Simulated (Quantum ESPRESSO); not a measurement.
# Energy-loss spectra of SiC (Moissanite 3C) at finite momentum, part 2 of 2

What would EELS show for SiC (Moissanite 3C) at finite q?

Quantum ESPRESSO 7.5; DFT, PBE, plane waves with norm-conserving potentials (PseudoDojo), scalar-relativistic, Liouville-Lanczos linear response at finite momentum transfer.

So far. Step 2 (Ground state): There is a gap, 1.51 eV on this mesh (points off the mesh can give less).

### Step 4. Loss function, TDDFT (continued)

|q| = 0.30 Å⁻¹. The momentum lies along (1.00, 0.00, 0.00); sum at mesh points, not converged in k. The loss function −Im 1/ε(q,E), q = 0.30 Å⁻¹ by energy loss; read off at these points:

energy loss (eV), loss function −Im 1/ε(q,E), q = 0.30 Å⁻¹ and a bar:
```
      0.0       0.00 
      1.0       0.00 
      2.0       0.00 
      3.0       0.00 
      4.0       0.01 
      5.0       0.01 
      6.0       0.02 
      7.0       0.05 
      8.0       0.08 #
      9.0       0.10 #
     10.0       0.12 #
     11.0       0.15 #
     12.0       0.19 ##
     13.0       0.24 ##
     14.0       0.30 ##
     15.0       0.38 ###
     16.0       0.48 ####
     17.0       0.61 #####
     18.0       0.80 #######
     19.0       1.10 #########
     20.0       1.59 #############
     21.0       2.38 ###################
     22.0       3.33 ###########################
     22.8       3.69 ##############################
     23.0       3.66 ##############################
     24.0       3.01 ########################
     25.0       2.13 #################
     26.0       1.49 ############
     27.0       1.07 #########
     28.0       0.80 ######
     29.0       0.62 #####
     30.0       0.50 ####
     31.0       0.42 ###
     32.0       0.37 ###
     33.0       0.33 ###
     34.0       0.31 ##
     35.0       0.28 ##
     36.0       0.26 ##
     37.0       0.23 ##
     38.0       0.20 ##
     39.0       0.18 #
     40.0       0.16 #
```

The loss function −Im 1/ε(q,E), q = 0.30 Å⁻¹ has its highest peak at 22.8 eV.

### Step 5. Loss function, RPA

The inverse dielectric function at finite momentum is what electrons and inelastic X-rays measure.

Contents of eels.in:

```
&lr_input
  prefix = 'x'
  outdir = './tmp'
  restart = .false.
/
&lr_control
  calculator = 'lanczos'
  itermax = 300
  q1 = 0.14713
  q2 = 0.0
  q3 = 0.0
  approximation = 'RPA_with_CLFE'
  pseudo_hermitian = .true.
/
```

Contents of spectrum.in:

```
&lr_input
  prefix = 'x'
  outdir = './tmp'
  eels = .true.
  itermax0 = 300
  itermax = 20000
  extrapolation = 'osc'
  epsil = 0.02205
  units = 1
  start = 0.0
  end = 40
  increment = 0.08
/
```

On the command line:

```sh
$ mpirun -n 4 turbo_eels.x -nk 4 -in eels.in
$ turbo_spectrum.x -in spectrum.in
```

Log:

```text
[banner, memory and clock lines left out]

     IMPORTANT: XC functional enforced from input :
     Exchange-correlation= PBE
                           (   1   4   3   4   0   0   0)
     Any further DFT definition will be discarded

     G-vector sticks info

     I. Timrov, N. Vast, R. Gebauer, and S. Baroni,
     Electron energy loss and inelastic x-ray scattering cross sections
     from time-dependent density-functional perturbation theory
     Phys. Rev. B 88, 064301 (2013); ibid. 91, 139901 (2015).

     I. Timrov, N. Vast, R. Gebauer, and S. Baroni,
[...]
Lanczos iteration:    299
     alpha(00000299)=  0.000000
     beta (00000299)= 34.848290
     gamma(00000299)= 34.848290
     z1=       1  0.000000000000000E+00  0.000000000000000E+00

     Lanczos iteration:    300
     alpha(00000300)=  0.000000
     beta (00000300)= 35.252376
     gamma(00000300)= 35.252376
     z1=       1 -0.177088784924710E-02  0.912402609079533E-15
     End of Lanczos iterations

     Finished linear response calculation...

                                        0.00s GPU  (     150 calls)
                                        0.00s GPU  (    8550 calls)

     US routines

     EELS routines
                                        0.00s GPU  (     150 calls)
```

The job ended after 48 s (4 MPI ranks of Arm Neoverse V2, shared host; peak memory 0.1 GiB).

This step gave:

| Quantity | Value |
| --- | --- |
| f-sum rule violated by | 23.48 % |
| centre of weight of the strongest loss peak in the window | 22.87 eV |

|q| = 0.30 Å⁻¹. The momentum lies along (1.00, 0.00, 0.00); sum at mesh points, not converged in k. Loss function −Im 1/ε(q,E), q = 0.30 Å⁻¹ against energy loss; read off at these points:

```tsv
energy loss (eV)	loss function −Im 1/ε(q,E), q = 0.30 Å⁻¹
0.0	0
1.0	0.00129
2.0	0.00266
3.0	0.00424
4.0	0.00626
5.0	0.00952
6.0	0.0221
7.0	0.0543
8.0	0.0782
9.0	0.101
10.0	0.128
11.0	0.159
12.0	0.198
13.0	0.248
14.0	0.309
15.0	0.386
16.0	0.486
17.0	0.622
18.0	0.819
19.0	1.12
20.0	1.60
21.0	2.31
22.0	3.07
22.8	3.33
23.0	3.31
24.0	2.83
25.0	2.12
26.0	1.53
27.0	1.11
28.0	0.826
29.0	0.630
30.0	0.498
31.0	0.411
32.0	0.354
33.0	0.319
34.0	0.297
35.0	0.283
36.0	0.270
37.0	0.251
38.0	0.226
39.0	0.200
40.0	0.177
```

The centre of weight of the strongest loss peak hardly moves (22.84 to 22.87 eV), at about the same cost.

### Step 6. What came out

| Item | Value |
| --- | --- |
| centre of weight of the strongest loss peak in the window (loss function, TDDFT, q = 0.30 per Å) | 22.8 eV |
| centre of weight of the strongest loss peak in the window (loss function, RPA, q = 0.30 per Å) | 22.9 eV |

**Reading.** The centre of weight of the loss peak changes by under 1 % in “loss function, RPA”. At q = 0.30 Å⁻¹ the loss function has distinct maxima near 22.8 eV. Heights and fine structure depend on the k-mesh and the broadening typed, and on the length of the Lanczos chain. The window ends at 40 eV, and stronger loss can lie above it. Excitons are missing, and the PBE gap shifts the onset of loss.

[Machine, clock, banner and «Message from routine» lines are left out of the logs.]

[Logs are printed without paths, hosts, clocks, repeated set-up lines and the standing remarks that a program may print on its own settings, such as how far it seeks lower states.]

[Hosts, paths, dates, database ids (printed as entryN), source tags and the programs' standing remarks are cut or masked in the printed files.]
